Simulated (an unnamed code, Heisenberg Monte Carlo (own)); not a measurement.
# CaFe2As2: the spin model worked by hand

Task: from a short table of exchange couplings for CaFe2As2, derive the molecular field and what follows from it.

Method: PBEsol; plane-wave spin-polarised DFT, collinear, PAW, exchange couplings from one run's states; PAW set soft_1, in the unnamed code.

In doubt: couplings from runs with rigid moments are approximate, which bears on exchange couplings and what follows from them.

## (1) The starting structure

Symmetry: Fmmm, No. 69, orthorhombic system. The conventional cell has a = 5.488 Å, b = 5.495 Å, c = 11.802 Å, α = 90.00°, β = 90.00°, γ = 90.00°. Nearest to Ca lie 8 As at 3.11 Å. Nearest to Fe lie 4 As at 2.45 Å. Nearest to As lie 4 Fe at 2.45 Å and 1 As at 2.92 Å and 4 Ca at 3.11 Å. Farther neighbours are not listed.

## (2) The couplings

Contents of input.yaml:

```yaml
crystal:
  lattice:
    - [0.0, 2.7476037344, 5.9011939204]
    - [5.4880016712, 0.0, 11.8023878408]
    - [5.4880016712, 2.7476037344, 5.9011939204]
  atoms:
    - { symbol: Ca, position: [0.5, 0.0, 0.5] }
    - { symbol: Ca, position: [0.5, 0.5, 0.5] }
    - { symbol: Fe, position: [0.25, 0.0, 0.25], spin: 2.2 }
    - { symbol: Fe, position: [0.25, 0.5, 0.25], spin: -2.2 }
    - { symbol: Fe, position: [0.75, 0.0, 0.75], spin: 2.2 }
    - { symbol: Fe, position: [0.75, 0.5, 0.75], spin: -2.2 }
    - { symbol: As, position: [0.8762355, 0.3762355, 0.1237645] }
    - { symbol: As, position: [0.8762355, 0.8762355, 0.1237645] }
    - { symbol: As, position: [0.1237645, 0.6237645, 0.8762355] }
    - { symbol: As, position: [0.1237645, 0.1237645, 0.8762355] }
magnetization:
  spin_polarized: true
kpoints:
  mp_grid: { grid: [12, 6, 12] }
  band_path:
    path:
      - [0.0, 0.0, 0.0]
      - [-0.5, -1.0, -0.5]
      - [-0.3041961495, -1.0, -0.3041961495]
      - [0.3041961495, 0.0, 0.3041961495]
      - [0.0, 0.0, 0.0]
      - [0.0, -0.5, -0.5]
      - [0.3041961495, -0.5, -0.1958038505]
    npoints: 11
hamiltonian:
  xc: pbesol
  pseudopotentials: { kind: paw, paw: { folder: soft_1 }, xc_functional: pbe }
scf:
  occupations: { method: fermi_dirac, width: 0.1 }
  lower_state_search: "off"
output:
  write_bands: true
  eigenstates:
    nscf_kmesh: { grid: [12, 6, 12] }
    top_band: c144
    exchange_couplings: { magnetic: [{ species: Fe }] }
checkpoint:
  read: ground.run
```

Launch:

```console
$ dft run input.yaml --threads 4 --pin off --max-ram 8192MiB --backend cpu --events-out ev --progress --plain --runs-dir out
```

Numbers of over 12 decimals in the logs are rounded to 6 here.

The program printed:

```text
[...]
k-point 0 ↑: bands = [... 68 lower, 11.4511, 11.4846, 11.5975, 12.0930, 12.4152, 12.8263, 12.8857, 12.9762, ... 16 higher]
  k-point 1 ↑: bands = [... 68 lower, 11.4854, 11.5669, 11.5843, 12.0448, 12.4656, 12.7516, 12.8484, 12.9129, ... 16 higher]
  k-point 2 ↑: bands = [... 68 lower, 11.4793, 11.5641, 11.7372, 12.0038, 12.5043, 12.6311, 12.8029, 12.8654, ... 16 higher]
  k-point 153 ↓: bands = [... 68 lower, 11.4651, 11.4651, 12.1638, 12.1638, 12.2503, 12.2503, 13.1104, 13.1104, ... 16 higher]
[key lines of the parts left out:]
SCF converged after 3 iterations
Magnetization: 0.0000 μB (72.0000 up, 72.0000 down)
Free energy (F): -40640.041413 eV
Fermi energy:    12.213843 eV
```

Elapsed: 9.7 min, on 4 threads of Arm Neoverse V1, shared host; peak memory 5.8 GiB; 39 min of CPU time.

No rotation is typed; constrained moments failed or did not fit here, and the run fell back to rigid ones.

This run about the antiferromagnetic state, at rigid moments, gave the couplings below. The convention is E = −Σ J_ij e_i·e_j over ordered pairs of unit vectors, so every pair counts twice and J > 0 favours parallel moments. The Fe atoms that carry the moments see the same couplings, so one of them stands for all; s is +1 for neighbours whose moment is parallel in this state and −1 for opposed ones.

| distance (Å) | neighbours z | s | J (meV) |
| --- | --- | --- | --- |
| 2.74 | 2 | +1 | 11.8 |
| 2.75 | 2 | -1 | -11.9 |
| 3.88 | 4 | -1 | -8.51 |
| 5.49 | 2 | +1 | -2.08 |
| 5.50 | 2 | +1 | -5.07 |
| 5.90 | 2 | -1 | -1.49 |
| 6.14 | 4 | -1 | 0.352 |
| 6.14 | 4 | +1 | 1.76 |
| 6.51 | 4 | -1 | -0.755 |
| 6.51 | 4 | +1 | 0.509 |
| 7.06 | 4 | +1 | -0.328 |
| 7.06 | 4 | +1 | 1.26 |

Shells beyond 7.06 Å are left out: from this cut on the running sum stays, over the next shells, within 2.5 % of the sum out to 9.9 Å, so closeness to the program's value is partly built in; the exercise shows the formula.

## (3) Mean-field temperature

Replace the neighbours of one spin by their thermal mean, ⟨e_j⟩ = s_j m ẑ. Since each pair enters the energy twice, the spin feels E = −h e_z with h = 2 J₀ m and J₀ = Σ z s J. A classical unit vector in this field has m = L(h/k_BT), and the Langevin function starts as L(x) ≈ x/3. A solution with m ≠ 0 first appears where 2 J₀/(3 k_BT) = 1.

| distance (Å) | z × s × J | term (meV) | running J₀ (meV) | 2 J₀/3k_B (K) |
| --- | --- | --- | --- | --- |
| 2.74 | 2 × (+1) × (11.8) | 23.6 | 23.6 | 183 |
| 2.75 | 2 × (-1) × (-11.9) | 23.8 | 47.4 | 367 |
| 3.88 | 4 × (-1) × (-8.51) | 34.0 | 81.4 | 630 |
| 5.49 | 2 × (+1) × (-2.08) | -4.16 | 77.3 | 598 |
| 5.50 | 2 × (+1) × (-5.07) | -10.1 | 67.1 | 519 |
| 5.90 | 2 × (-1) × (-1.49) | 2.98 | 70.1 | 542 |
| 6.14 | 4 × (-1) × (0.352) | -1.41 | 68.7 | 532 |
| 6.14 | 4 × (+1) × (1.76) | 7.04 | 75.8 | 586 |
| 6.51 | 4 × (-1) × (-0.755) | 3.02 | 78.8 | 609 |
| 6.51 | 4 × (+1) × (0.509) | 2.04 | 80.8 | 625 |
| 7.06 | 4 × (+1) × (-0.328) | -1.31 | 79.5 | 615 |
| 7.06 | 4 × (+1) × (1.26) | 5.04 | 84.5 | 654 |

With k_B = 0.08617 meV/K: T = 2 × 84.54 / (3 × 0.08617) = 654 K. The program, summing all shells, gives 680 K.

## (4) Energies of other orders

The energy of a collinear order is −Σ z s J a spin, with the signs s of that order. Summed by program over every pair out to 9.9 Å, against the free energies of self-consistent runs at a smearing of 0.1 eV (meV a magnetic atom, above «antiferro q=(0,1/2,1/2) +−+−»; q in fractions of the reciprocal vectors of the smallest cell):

| typed order | from the couplings | self-consistent | largest moment (μB) |
| --- | --- | --- | --- |
| antiferro q=(1/2,0,1/2) +−−+ | 25.0 | 29.5 | 2.11 |
| antiferro q=(0,1/2,1/2) +−−+ | 120 | 30.3 | 2.11 |
| ferro ++ | 124 | 85.5 | 2.32 |
| antiferro +− | 140 | 108 | 1.97 |

## (5) Results

```yaml
j0_from_the_table: 84.5 meV
mean_field_temperature_by_hand: 654 K
mean_field_temperature_of_the_program: 680 K
```

**Reading.** The table gives J₀ = 84.5 meV and a mean-field temperature of 654 K, 3.8 % from the program's value. Summed by distance, the neighbours at 3.88 Å support the order most, with 34.0 meV. The negative terms, 4 of 12, work against the order and lower J₀ by 17.0 meV together. The couplings miss the energies of the other orders by up to 298 %; leaving out the last 1 Å of pairs moves the sums by up to 1.20 meV. Fluctuations lower the estimate: 487 K by Tyablikov, 471 K by Monte Carlo (own code), smoothed heat-capacity peak and 517 K by its susceptibility peak, against 680 K in mean field.

Caveats: In sibling runs with other settings (strain; 4 of 4 at rigid moments) the mean-field temperature, where this order stays the lowest by its couplings, runs from 425 to 719 K. This exercise is set only for crystals whose listed pairs give the program's mean-field value within 4 %, so that agreement is no test of the method. Temperatures are for classical spins of fixed length. Couplings at rigid moments can miss size and sign. The cell is a computed entry of a database, at its computed volume; whether it is the phase that this substance takes at low temperature was not checked, so the results belong to this structure alone. The program's own search for lower states was off in the run that this rests on.

[Logs and program files are shortened in this print: banners, set-up blocks, solver, clock and traceback lines can be left out without a mark of their own.]

[Logs are printed without paths, hosts, clocks, repeated set-up lines and the standing remarks that a program may print on its own settings, such as how far it seeks lower states.]

[Hosts, paths, dates, database ids (printed as entryN), source tags and the programs' standing remarks are cut or masked in the printed files.]

[Where a cell is said to come from a database of computed structures, the database is the Materials Project.]
